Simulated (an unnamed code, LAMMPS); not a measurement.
## Glassy 57SiO2-27Al2O3-16BaO (mol %) (149 atoms) in motion

How do the atoms of glassy 57SiO2-27Al2O3-16BaO (mol %) (149 atoms) move, and what local order do they keep?

Program: the unnamed code. Level of theory: Kohn-Sham DFT, PBE, PAW (set soft_2), plane waves. Results are calculated unless marked as measured.

### Step 1. The starting structure

The cell holds 149 atoms: 25 Si, 24 Al, 7 Ba and 93 O. Its edges and angles: a = 12.979 Å, b = 12.979 Å, c = 12.979 Å, α = 90.0°, β = 90.0°, γ = 90.0°. 149 atoms (25 Si, 24 Al, 7 Ba, 93 O) placed at random at 2.88 g/cm³, melted at 4000 K for 10 ps at fixed volume with the Morse and Coulomb pair potential with partial charges (Pedone, Malavasi, Menziani, Cormack and Segre, J. Phys. Chem. B 110, 11780 (2006)). Quenched from 4000 K to 300 K at 25 K/ps and fixed volume, held 5 ps.

Limits known from the start: The quench rate of 25 K/ps is orders of magnitude faster than experiment, which tends to freeze in extra defects. The starting topology of bonds comes from the classical model. The Brillouin zone is sampled at Γ only, in a cell whose shortest periodic width is 13 Å. No spin–orbit coupling is included, so levels derived from the heavy atoms are approximate.

### Step 2. Making the structure

A classical potential makes the cell.

This step: classical MD, Morse and Coulomb pair potential with partial charges (Pedone, Malavasi, Menziani, Cormack and Segre, J. Phys. Chem. B 110, 11780 (2006)) (LAMMPS 22 Jul 2025 - Update 4).

in.lmp reads:

```
# melt-quench of Si25Al24Ba7O93
units metal
atom_style charge
boundary p p p
region box block 0 12.9793 0 12.9793 0 12.9793
create_box 4 box
mass 1 28.0850   # Si
mass 2 26.9815   # Al
mass 3 137.3270   # Ba
mass 4 15.9990   # O
create_atoms 1 random 25 254758 NULL overlap 1.5 maxtry 2000
create_atoms 2 random 24 254765 NULL overlap 1.5 maxtry 2000
create_atoms 3 random 7 254772 NULL overlap 1.5 maxtry 2000
create_atoms 4 random 93 254779 NULL overlap 1.5 maxtry 2000
pair_style hybrid/overlay pedone 5.5 coul/long 8.0
pair_coeff * * coul/long
pair_coeff 1 4 pedone 0.340554 2.006700 2.100000 1   # Si-O
pair_coeff 2 4 pedone 0.361581 1.900442 2.164818 0.9   # Al-O
pair_coeff 3 4 pedone 0.065011 1.547596 3.393410 5   # Ba-O
pair_coeff 4 4 pedone 0.042395 1.379316 3.618701 22   # O-O
set type 1 charge 2.4
set type 2 charge 1.8
set type 3 charge 1.2
set type 4 charge -1.2
kspace_style pppm 1.0e-4
neigh_modify delay 0 every 1 check yes
thermo_style custom step time temp pe press density
thermo_modify norm yes
timestep 0.002
thermo 100
min_style cg
minimize 1e-4 1e-4 200 2000
reset_timestep 0
velocity all create 4000 254759 mom yes dist gaussian
# [... 11 lines left out ...]
fix md all nvt temp 4000 300 0.2
run 74000 post no
unfix md
thermo 1250
fix md all nvt temp 300 300 0.2
run 2500 post no
unfix md
write_dump all custom glass.dump id type xs ys zs modify sort id
```

Run with:

```bash
lmp -in in.lmp -log none -nocite
```

Numbers of over 12 decimals in the logs are rounded to 6 here.

What it wrote:

```text
LAMMPS (22 Jul 2025 - Update 4)
Created orthogonal box = (0 0 0) to (12.9793 12.9793 12.9793)
Created 25 atoms
Created 24 atoms
Created 7 atoms
Created 93 atoms
PPPM initialization ...
  G vector (1/distance) = 0.38684417
  grid = 15 15 15
  estimated relative force accuracy = 4.4363328e-05
   Step          Time           Temp          PotEng         Press         Density
         0   0              0              0.18172688     591568.96      2.885031
        96   0.192          0             -14.821072     -26215.012      2.885031
Minimization stats:
  Stopping criterion = energy tolerance
  Energy initial, next-to-last, final =
     0.181726884763696  -14.8197187384266  -14.8210717632481
  Force two-norm initial, final = 403.04244 2.7585779
  Iterations, force evaluations = 96 122
   Step          Time           Temp          PotEng         Press         Density
         0   0              4000          -14.821072      11166.05       2.885031
       500   1              1939.3552     -14.620039     -3594.3889      2.885031
      1000   2              1991.7381     -14.619376      20655.484      2.885031
   Step          Time           Temp          PotEng         Press         Density
      1000   2              1991.7381     -14.619376      20655.484      2.885031
      1666   3.332          3911.1145     -14.225206     -3740.5011      2.885031
      2499   4.998          4060.4462     -14.261411      29939.536      2.885031
      3332   6.664          4178.4948     -14.28429       5451.6459      2.885031
      4165   8.33           4071.2114     -14.266356      47386.179      2.885031
      4998   9.996          4285.6517     -14.313629      5330.1791      2.885031
      5831   11.662         4141.1701     -14.306483     -4672.8645      2.885031
[... 1 line left out ...]
   Step          Time           Temp          PotEng         Press         Density
[... 11 lines left out ...]
     80000   160            300.8698      -14.979723     -38722.1        2.885031
   Step          Time           Temp          PotEng         Press         Density
     80000   160            300.8698      -14.979723     -38722.1        2.885031
     81250   162.5          334.93624     -14.983043     -29596.441      2.885031
     82500   165            288.15154     -14.98317      -32908.964      2.885031
```

### Step 3. Dynamics started at 400 K

A Nosé–Hoover thermostat steers the temperature while disturbing the dynamics little. The time step is 1.0 fs.

input.yaml reads:

```yaml
crystal:
  lattice:
    - [12.9793, 0.0, 0.0]
    - [0.0, 12.9793, 0.0]
    - [0.0, 0.0, 12.9793]
  atoms:
    - { symbol: Si, position: [0.90481, 0.52133, 0.29205] }
    - { symbol: Si, position: [0.44387, 0.33908, 0.58309] }
    - { symbol: Si, position: [0.4783, 0.35847, 0.04027] }
    - { symbol: Si, position: [0.71895, 0.96886, 0.03816] }
    - { symbol: Si, position: [0.13512, 0.75309, 0.89625] }
    - { symbol: Si, position: [0.76367, 0.7275, 0.00839] }
    - { symbol: Si, position: [0.09697, 0.41319, 0.73227] }
    - { symbol: Si, position: [0.90006, 0.49689, 0.83664] }
    - { symbol: Si, position: [0.977, 0.47097, 0.06182] }
    - { symbol: Si, position: [0.31811, 0.34263, 0.21308] }
    - { symbol: Si, position: [0.26352, 0.54204, 0.86579] }
    - { symbol: Si, position: [0.87664, 0.07094, 0.87537] }
    - { symbol: Si, position: [0.46308, 0.97078, 0.51085] }
    - { symbol: Si, position: [0.21108, 0.52432, 0.09957] }
    - { symbol: Si, position: [0.39611, 0.4908, 0.38538] }
    - { symbol: Si, position: [0.04126, 0.82914, 0.55258] }
    - { symbol: Si, position: [0.71195, 0.31281, 0.03006] }
    - { symbol: Si, position: [0.90758, 0.72261, 0.79903] }
    - { symbol: Si, position: [0.8671, 0.75027, 0.2291] }
    - { symbol: Si, position: [0.2534, 0.96378, 0.8865] }
    - { symbol: Si, position: [0.63876, 0.53529, 0.08325] }
    - { symbol: Si, position: [0.1485, 0.16942, 0.21852] }
    - { symbol: Si, position: [0.77239, 0.33933, 0.37478] }
    - { symbol: Si, position: [0.68241, 0.42566, 0.74735] }
    - { symbol: Si, position: [0.25912, 0.96752, 0.13376] }
    - { symbol: Al, position: [0.53027, 0.1384, 0.07436] }
    - { symbol: Al, position: [0.68244, 0.0558, 0.50495] }
    - { symbol: Al, position: [0.86207, 0.09034, 0.6377] }
    - { symbol: Al, position: [0.75417, 0.50397, 0.53316] }
    - { symbol: Al, position: [0.97862, 0.59005, 0.62077] }
    - { symbol: Al, position: [0.88669, 0.97104, 0.42367] }
    - { symbol: Al, position: [0.68863, 0.19918, 0.81447] }
    [... 111 atom lines left out ...]
    - { symbol: O, position: [0.35675, 0.16984, 0.75805] }
    - { symbol: O, position: [0.92817, 0.49458, 0.17054] }
    - { symbol: O, position: [0.44479, 0.35948, 0.92207] }
    - { symbol: O, position: [0.07307, 0.49275, 0.63889] }
    - { symbol: O, position: [0.7327, 0.11441, 0.26267] }
    - { symbol: O, position: [0.45251, 0.99388, 0.38486] }
kpoints:
  mp_grid: { grid: [1, 1, 1] }
hamiltonian:
  xc: pbe
scf:
  occupations: { method: gaussian, width: 0.05 }
output:
  forces: true
md:
  timestep: 1.0
  n_steps: 79
  ensemble: nvt_nose_hoover
  temperature: 400
  initial_velocities: maxwell_boltzmann
  seed: 5911
```

Run with:

```bash
dft run input.yaml --threads 4 --pin off --max-ram 8192MiB --backend cpu --events-out ev --progress --plain --runs-dir out
```

What it wrote:

```text
Warning: md: disabling space-group detection — thermal motion breaks the input geometry's symmetry, so no spatial operation reduces the k-mesh or symmetrises the density; time reversal is kept, so that k and −k are solved as one point where they differ and the mesh holds both, and exact exchange and, on two spinor components, a DFT+U term hold to it where the run has them: [...]
Engine: dft, aarch64-unknown-linux-gnu
Pseudopotentials: kind: paw
Pseudopotential: Si, paw, valence charge 4, recommended cutoff 420 eV (normal), Si.paw
Pseudopotential: Al, paw, valence charge 3, recommended cutoff 420 eV (normal), Al.paw
Pseudopotential: Ba, paw, valence charge 10, recommended cutoff 420 eV (normal), Ba.paw
Pseudopotential: O, paw, valence charge 6, recommended cutoff 420 eV (normal), O.paw
Functional definition: PBE
  parameter kappa = 0.804
  parameter beta = 0.066725
  exchange = pbe_x(kappa = kappa, mu = beta*pi^2/3)
  correlation = pbe_c(beta = beta)
Crystal: 149 atoms, lattice volume = 2186.522 Å³
Basis set: ecut = 420 eV, 42931 PW (Γ), exchange–correlation on 180×180×180 points (8 copies of the dense FFT grid, shifted against one another)
Bands: 549, of which v1, the nominal top of the filled ones, is band 400 counted from 1 (399 counted from 0)
Symmetry: 1 space group operations
k-points: 1
Non-local potential: Si, projectors of the file, l = 0: 2, l = 1: 2, l = 2: 2
Non-local potential: Al, projectors of the file, l = 0: 2, l = 1: 2, l = 2: 1
Non-local potential: Ba, projectors of the file, l = 0: 3, l = 1: 2, l = 2: 2, l = 3: 2
Non-local potential: O, projectors of the file, l = 0: 2, l = 1: 2, l = 2: 1
PAW form: soft (Blöchl's): semilocal exchange-correlation on the pseudo side does not see the compensation charge
PAW one-centre angular grid: Si, 110 points (default); XC on 64 Gauss nodes
PAW one-centre angular grid: Al, 110 points (default); XC on 64 Gauss nodes
PAW one-centre angular grid: Ba, 194 points (default); XC on 64 Gauss nodes
PAW one-centre angular grid: O, 110 points (default); XC on 64 Gauss nodes
Initial density: superposition of atomic densities (neutral atoms: chi_scale 0, normalization atom), corrected by the library's trained network
Initial wavefunctions: pseudopotential atomic-orbital guess
Functional: x = pbe(κ = 0.804, μ = 0.219515), c = pbe(β = 0.066725)
SCF iter   1: F=—  HF=-123390.590525 eV  |F-HF|=—  |Δ(HF+E_count)|=         —  Δρ=2.03e-3  dr2=1.35e-1  ethr=1.77e-3  ⟨swp⟩=6.0  Hψ=2604  notcnv=0  defer=127
preconditioner: auto → Resta (q_TF=auto, 2.307 Å⁻¹)  ε∞=3.3  [insulator: Δε(μ)=2.672 eV  Ē_g=14.728 eV  σ=0.050 eV  W_gap=1.00  n_scr=460 (ndim 8)  ℏωp=22.3 eV  f_vac=0.149  D(μ)=0.00/eV (n_scr^D=0)  ε∞_Penn≈3.3]
SCF iter   2: F=—  HF=-123390.598721 eV  |F-HF|=—  |Δ(HF+E_count)|=   8.20e-3  Δρ=1.10e-3  dr2=3.46e-2  ethr=1.69e-5  ⟨swp⟩=2.0  Hψ=937  notcnv=0  defer=137
SCF iter   3: F=—  HF=-123390.603618 eV  |F-HF|=—  |Δ(HF+E_count)|=   4.90e-3  Δρ=5.28e-4  dr2=9.29e-3  ethr=4.32e-6  ⟨swp⟩=2.0  Hψ=729  notcnv=0  defer=137
SCF iter   4: F=—  HF=-123390.603703 eV  |F-HF|=—  |Δ(HF+E_count)|=   8.48e-5  Δρ=1.52e-4  dr2=7.00e-4  ethr=1.16e-6  ⟨swp⟩=2.0  Hψ=709  notcnv=0  defer=137
SCF iter   5: F=—  HF=-123390.603853 eV  |F-HF|=—  |Δ(HF+E_count)|=   1.50e-4  Δρ=1.04e-4  dr2=2.11e-4  ethr=8.75e-8  ⟨swp⟩=2.0  Hψ=736  notcnv=0  defer=137
SCF iter   6: F=—  HF=-123390.603866 eV  |F-HF|=—  |Δ(HF+E_count)|=   1.27e-5  Δρ=4.15e-5  dr2=3.67e-5  ethr=2.63e-8  ⟨swp⟩=2.0  Hψ=795  notcnv=0  defer=137
SCF iter   7: F=—  HF=-123390.605330 eV  |F-HF|=—  |Δ(HF+E_count)|=   1.46e-3  Δρ=1.45e-5  dr2=5.11e-6  ethr=4.59e-9  ⟨swp⟩=2.0  Hψ=940  notcnv=0  defer=145
SCF iter   8: F=—  HF=-123390.605330 eV  |F-HF|=—  |Δ(HF+E_count)|=   5.94e-7  Δρ=1.04e-5  dr2=2.24e-6  ethr=6.39e-10  ⟨swp⟩=3.0  Hψ=755  notcnv=0  defer=145
SCF iter   9: F=—  HF=-123390.605330 eV  |F-HF|=—  |Δ(HF+E_count)|=   3.53e-7  Δρ=2.17e-6  dr2=1.39e-7  ethr=2.80e-10  ⟨swp⟩=3.0  Hψ=725  notcnv=0  defer=145
SCF iter  10: F=-123390.605330 eV  HF=-123390.605330 eV  |F-HF|=2.96e-8  |Δ(HF+E_count)|=   1.01e-8  Δρ=1.37e-6  dr2=4.28e-8  ethr=1.25e-11  ⟨swp⟩=4.0  Hψ=1426  notcnv=0
SCF 1 converged in 10 iterations: F = -123390.605330 eV  dr2 = 4.28e-8
  greatest PAW one-centre occupation: 0.955 electrons in one spin orbital (limit 2), on the Ba atom at site 49 (counted from 0), in its partial waves of l = 0
md step     0: t =     0.00 fs  T =   400.0 K  F+E_penalty+E_count = -123390.60532999 eV  E_kin = 7.652192 eV  conserved = -123382.95313805 eV  (10 SCF iters)
[... from here on, the SCF cycles and remarks between the steps are left out ...]
md step     1: t =     1.00 fs  T =   408.2 K  F+E_penalty+E_count = -123390.76260962 eV  E_kin = 7.808508 eV  conserved = -123382.95409736 eV  (9 SCF iters)
md step     2: t =     2.00 fs  T =   421.5 K  F+E_penalty+E_count = -123391.01927497 eV  E_kin = 8.063592 eV  conserved = -123382.95563957 eV  (9 SCF iters)
md step     3: t =     3.00 fs  T =   438.8 K  F+E_penalty+E_count = -123391.35151920 eV  E_kin = 8.393829 eV  conserved = -123382.95751497 eV  (9 SCF iters)
md step     4: t =     4.00 fs  T =   458.4 K  F+E_penalty+E_count = -123391.72983779 eV  E_kin = 8.769908 eV  conserved = -123382.95944971 eV  (9 SCF iters)
md step     5: t =     5.00 fs  T =   478.9 K  F+E_penalty+E_count = -123392.12330251 eV  E_kin = 9.161035 eV  conserved = -123382.96120460 eV  (4 SCF iters)
md step     6: t =     6.00 fs  T =   498.6 K  F+E_penalty+E_count = -123392.50334511 eV  E_kin = 9.538687 eV  conserved = -123382.96261922 eV  (4 SCF iters)
md step     7: t =     7.00 fs  T =   516.4 K  F+E_penalty+E_count = -123392.84640361 eV  E_kin = 9.879252 eV  conserved = -123382.96362087 eV  (4 SCF iters)
md step     8: t =     8.00 fs  T =   531.4 K  F+E_penalty+E_count = -123393.13523080 eV  E_kin = 10.165370 eV  conserved = -123382.96420759 eV  (3 SCF iters)
md step     9: t =     9.00 fs  T =   542.9 K  F+E_penalty+E_count = -123393.35914135 eV  E_kin = 10.386231 eV  conserved = -123382.96440575 eV  (3 SCF iters)
md step    10: t =    10.00 fs  T =   550.8 K  F+E_penalty+E_count = -123393.51367776 eV  E_kin = 10.537273 eV  conserved = -123382.96424980 eV  (9 SCF iters)
md step    11: t =    11.00 fs  T =   555.1 K  F+E_penalty+E_count = -123393.60004951 eV  E_kin = 10.619619 eV  conserved = -123382.96378586 eV  (4 SCF iters)
md step    12: t =    12.00 fs  T =   556.1 K  F+E_penalty+E_count = -123393.62440794 eV  E_kin = 10.639348 eV  conserved = -123382.96307752 eV  (4 SCF iters)
md step    13: t =    13.00 fs  T =   554.4 K  F+E_penalty+E_count = -123393.59683621 eV  E_kin = 10.606479 eV  conserved = -123382.96220584 eV  (4 SCF iters)
md step    14: t =    14.00 fs  T =   550.6 K  F+E_penalty+E_count = -123393.53002056 eV  E_kin = 10.533645 eV  conserved = -123382.96126495 eV  (4 SCF iters)
md step    15: t =    15.00 fs  T =   545.4 K  F+E_penalty+E_count = -123393.43771116 eV  E_kin = 10.434544 eV  conserved = -123382.96035580 eV  (3 SCF iters)
md step    16: t =    16.00 fs  T =   539.6 K  F+E_penalty+E_count = -123393.33312672 eV  E_kin = 10.322354 eV  conserved = -123382.95957314 eV  (4 SCF iters)
md step    17: t =    17.00 fs  T =   533.6 K  F+E_penalty+E_count = -123393.22742199 eV  E_kin = 10.208199 eV  conserved = -123382.95899977 eV  (4 SCF iters)
md step    18: t =    18.00 fs  T =   527.9 K  F+E_penalty+E_count = -123393.12833480 eV  E_kin = 10.099795 eV  conserved = -123382.95869948 eV  (4 SCF iters)
md step    19: t =    19.00 fs  T =   522.8 K  F+E_penalty+E_count = -123393.03923373 eV  E_kin = 10.000524 eV  conserved = -123382.95869406 eV  (4 SCF iters)
md step    20: t =    20.00 fs  T =   518.0 K  F+E_penalty+E_count = -123392.95886118 eV  E_kin = 9.909196 eV  conserved = -123382.95894581 eV  (9 SCF iters)
md step    21: t =    21.00 fs  T =   513.4 K  F+E_penalty+E_count = -123392.88199445 eV  E_kin = 9.820714 eV  conserved = -123382.95935839 eV  (4 SCF iters)
md step    22: t =    22.00 fs  T =   508.5 K  F+E_penalty+E_count = -123392.80101251 eV  E_kin = 9.727625 eV  conserved = -123382.95979691 eV  (4 SCF iters)
md step    23: t =    23.00 fs  T =   503.0 K  F+E_penalty+E_count = -123392.70804677 eV  E_kin = 9.622250 eV  conserved = -123382.96011840 eV  (4 SCF iters)
[...]
md step    72: t =    72.00 fs  T =   527.2 K  F+E_penalty+E_count = -123394.24004056 eV  E_kin = 10.086198 eV  conserved = -123382.96341257 eV  (4 SCF iters)
md step    73: t =    73.00 fs  T =   527.0 K  F+E_penalty+E_count = -123394.26336888 eV  E_kin = 10.081444 eV  conserved = -123382.96370730 eV  (4 SCF iters)
md step    74: t =    74.00 fs  T =   524.5 K  F+E_penalty+E_count = -123394.24442525 eV  E_kin = 10.034490 eV  conserved = -123382.96406075 eV  (4 SCF iters)
md step    75: t =    75.00 fs  T =   519.6 K  F+E_penalty+E_count = -123394.17770690 eV  E_kin = 9.940083 eV  conserved = -123382.96437617 eV  (4 SCF iters)
md step    76: t =    76.00 fs  T =   512.0 K  F+E_penalty+E_count = -123394.05853533 eV  E_kin = 9.793859 eV  conserved = -123382.96451555 eV  (4 SCF iters)
md step    77: t =    77.00 fs  T =   501.5 K  F+E_penalty+E_count = -123393.88512547 eV  E_kin = 9.594357 eV  conserved = -123382.96434541 eV  (3 SCF iters)
md step    78: t =    78.00 fs  T =   488.5 K  F+E_penalty+E_count = -123393.66062931 eV  E_kin = 9.345015 eV  conserved = -123382.96377189 eV  (4 SCF iters)
md step    79: t =    79.00 fs  T =   473.4 K  F+E_penalty+E_count = -123393.39451959 eV  E_kin = 9.055508 eV  conserved = -123382.96277118 eV  (8 SCF iters)
SCF converged after 8 iterations
Free energy (F): -123393.394520 eV
Harris-Foulkes:  -123393.394520 eV  (|F-HF|=6.52e-9)
Internal energy: -123393.394520 eV  (E = F + TS)
E sigma→0 (E₀):  -123393.394520 eV
Fermi energy:    5.538850 eV
--- Per-component energies (eV) ---
  E_band       = -3167.828191
  E_kinetic    = 19394.477059
  E_local      = -54330.141913  (includes V_loc(G=0)·N_el)
  E_nonlocal   = 5681.156092
  E_hartree    = 20767.581272
  E_xc         = -10438.550083
  E_vxc        = -11656.577149  (∫ρ·V_xc dr)
  E_paw        = -75378.901815  (= ΣΔE_a)
  E_vpaw       = -3792.136880  (= ΣTr[D̂ρ^β])
  E_aug_tail   = 0.234350  (compensation charges beyond the density's cutoff)
  E_ewald      = -29089.249481
  E_smearing   = -0.000000  (= −TS)
  E_closure    = 0.000000  (closes the sum)
  Σ components = -123393.394520   (vs F -123393.394520, Δ=0.00e0)
--- Forces (eV/Å), atoms counted from 1 ---
  atom   1  Si    -0.04788004    -1.16482018    -0.24775532
  atom   2  Si    -1.53942488     0.85040681     0.30617852
  atom   3  Si    -1.28343099     3.67321124     1.14891906
  atom   4  Si     1.10677195     2.82638359     0.07940170
  atom   5  Si    -0.43084250     0.30667783    -0.65753260
  atom   6  Si    -1.14362672    -0.38147388     0.58525584
  atom   7  Si    -0.17171343    -1.24954222     0.18273380
  atom   8  Si    -0.39442530     1.09189984     0.21145199
  atom   9  Si    -1.38587785     0.49568947     1.34305197
  atom  10  Si    -0.52650905    -0.75339263     0.28526998
  atom  11  Si     4.59438041    -1.52022849    -0.02049280
  atom  12  Si    -0.30760457    -0.80675949    -0.92937941
  atom  13  Si     1.38431094     1.63575573     0.39874441
  atom  14  Si     0.90465236    -0.05798678     0.00345308
[...]
atom 148  O      0.31431188    -0.82083491    -0.28544281
  atom 149  O     -0.67217971     0.03094989    -0.09095230
  max |Σ_I F_I| component: 1.79e-4 eV/Å
--- MD trajectory: 79 steps, t = 0.0 → 79.0 fs ---
  final state: T = 473.4 K   F+E_penalty+E_count = -123393.39451959 eV   E_kin = 9.055508 eV
  conserved energy: peak-to-peak 1.138e-2 eV (7.636e-5 eV/atom) over 79.0 fs
```

Wall time 26 min (4 threads of Arm Neoverse V2, shared host); peak memory 3.6 GiB; 1.7 h of CPU time.

The program notes that it switched symmetry off.

The trajectory, sampled:

| time (fs) | T (K) | potential (meV/atom) | conserved (meV/atom) |
| --- | --- | --- | --- |
| 0.0 | 400 | 0.0 | 0.00 |
| 5.0 | 479 | -10.2 | -0.05 |
| 11.0 | 555 | -20.1 | -0.07 |
| 16.0 | 540 | -18.3 | -0.04 |
| 21.0 | 513 | -15.3 | -0.04 |
| 26.0 | 481 | -11.5 | -0.04 |
| 32.0 | 445 | -7.4 | -0.01 |
| 37.0 | 493 | -14.1 | -0.03 |
| 42.0 | 554 | -22.6 | -0.07 |
| 47.0 | 542 | -21.9 | -0.04 |
| 53.0 | 520 | -20.1 | -0.05 |
| 58.0 | 498 | -18.1 | -0.05 |
| 63.0 | 479 | -16.6 | -0.03 |
| 68.0 | 511 | -21.5 | -0.06 |
| 74.0 | 525 | -24.4 | -0.07 |
| 79.0 | 473 | -18.7 | -0.06 |

Mean square displacement from the first frame to the last: Si 0.047 Å², Al 0.042 Å², Ba 0.063 Å², O 0.089 Å².

(Continued in part 2 of 3.)

[Logs are printed without paths, hosts, clocks, repeated set-up lines and the standing remarks that a program may print on its own settings, such as how far it seeks lower states.]

[Hosts, paths, dates, database ids (printed as entryN), source tags and the programs' standing remarks are cut or masked in the printed files.]
